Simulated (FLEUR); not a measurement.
### FeAgO2: which magnetic order is lowest

The structure is hexagonal, space group P6_3/mmc (No. 194). Conventional cell: a = 3.039 Å, b = 3.039 Å, c = 12.395 Å, α = 90.00°, β = 90.00°, γ = 120.00°. Fe has 6 O at 2.04 Å nearest. Ag has 2 O at 2.07 Å nearest. O has 3 Fe at 2.04 Å and 1 Ag at 2.07 Å nearest. Farther neighbours and most contacts between anions are not listed.

| Item | Value |
| --- | --- |
| method | PBEsol with U = 5.4 eV, J = 0.9 eV on Fe d; all-electron FLAPW, Dirac cores, scalar-relativistic bands |
| program | FLEUR MaX-R8.1 |
| settings of one run | kmax 4.4 1/bohr, gmax 13.2 1/bohr, muffin tin radii Fe: 2.4, Ag: 2.45, O: 1.35 bohr, lmax Fe: [10, 8], Ag: [10, 8], O: [6, 4], hist occupations, smearing width 0.05 eV, mixer Anderson, mixing 0.05, max iterations 130, stop 0.0001 me/bohr³, collinear spin, 8×8×2 k-mesh, double counting FLL, mesh matched on, starting moments 4 -4 0 0 0 0 0 0 μB |
| cost | 2 runs, 5.8 min in all on 4 MPI ranks of Arm Neoverse V1, shared host (the runs of this entry) |
| notes | The database entry behind the starting cell has ideal inner coordinates that were not refined. Only 2 starts were tried; other patterns of signs, canted and longer-period orders were not. |
| lowest state found | antiferromagnetic (initial antiferro +-) |
| largest site spin moment | 4.26 μB |
| next finished state | ferromagnetic, 8.07 meV a seeded atom higher |

The lowest state found is antiferromagnetic, reached from the start antiferro +-, with moments up to 4.26 μB. The next finished state costs 8.1 meV a seeded atom.

### Collinear magnetic orders of CrO2 with FLEUR

The structure is tetragonal, space group P4_2/mnm (No. 136). The conventional cell has a = 4.421 Å, b = 4.421 Å, c = 2.917 Å, α = 90.00°, β = 90.00°, γ = 90.00°. Nearest to Cr lie 6 O at 1.88 to 1.92 Å. Nearest to O lie 3 Cr at 1.88 to 1.92 Å. Farther neighbours and most contacts between anions are not listed.

```xyz
6
Lattice="4.4210 0.0000 0.0000 0.0000 4.4210 0.0000 0.0000 0.0000 2.9170" Properties=species:S:1:pos:R:3 pbc="T T T"
Cr    0.0000    0.0000    0.0000
Cr    2.2105    2.2105    1.4585
O     1.3307    1.3307    0.0000
O     0.8798    3.5412    1.4585
O     3.0903    3.0903    0.0000
O     3.5412    0.8798    1.4585
```

| Item | Value |
| --- | --- |
| method | PBEsol with U = 3.5 eV on Cr d; all-electron FLAPW, Dirac cores, scalar-relativistic bands |
| program | FLEUR MaX-R8.1 |
| settings of one run | kmax 4.4 1/bohr, gmax 13.2 1/bohr, muffin tin radii Cr: 2.22, O: 1.25 bohr, lmax Cr: [8, 6], O: [6, 4], hist occupations, smearing width 0.05 eV, mixer Anderson, mixing 0.05, max iterations 130, stop 0.0001 me/bohr³, collinear spin, 8×8×8 k-mesh, double counting FLL, mesh matched on, starting moments 3 3 0 0 0 0 μB |
| cost | 2 runs, 7.4 min in all on 4 MPI ranks of Arm Neoverse V1, shared host (the runs of this entry) |
| notes | The run is spin-polarised, with a total moment of 4.00 μB a cell. This is the lowest of 2 finished starts, no proof of the ground state. |
| lowest state found | ferromagnetic (initial ferro ++) |
| largest site spin moment | 2.26 μB |
| next finished state | antiferromagnetic, 185 meV a seeded atom higher |

The lowest state found is ferromagnetic, reached from the start ferro ++, with moments up to 2.26 μB. The next finished state costs 185 meV a seeded atom.

[Logs and program files are shortened in this print: banners, set-up blocks, solver, clock and traceback lines can be left out without a mark of their own.]

[Logs are printed without paths, hosts, clocks, repeated set-up lines and the standing remarks that a program may print on its own settings, such as how far it seeks lower states.]

[Hosts, paths, dates, database ids (printed as entryN), source tags and the programs' standing remarks are cut or masked in the printed files.]

[Where a cell is said to come from a database of computed structures, the database is the Materials Project.]
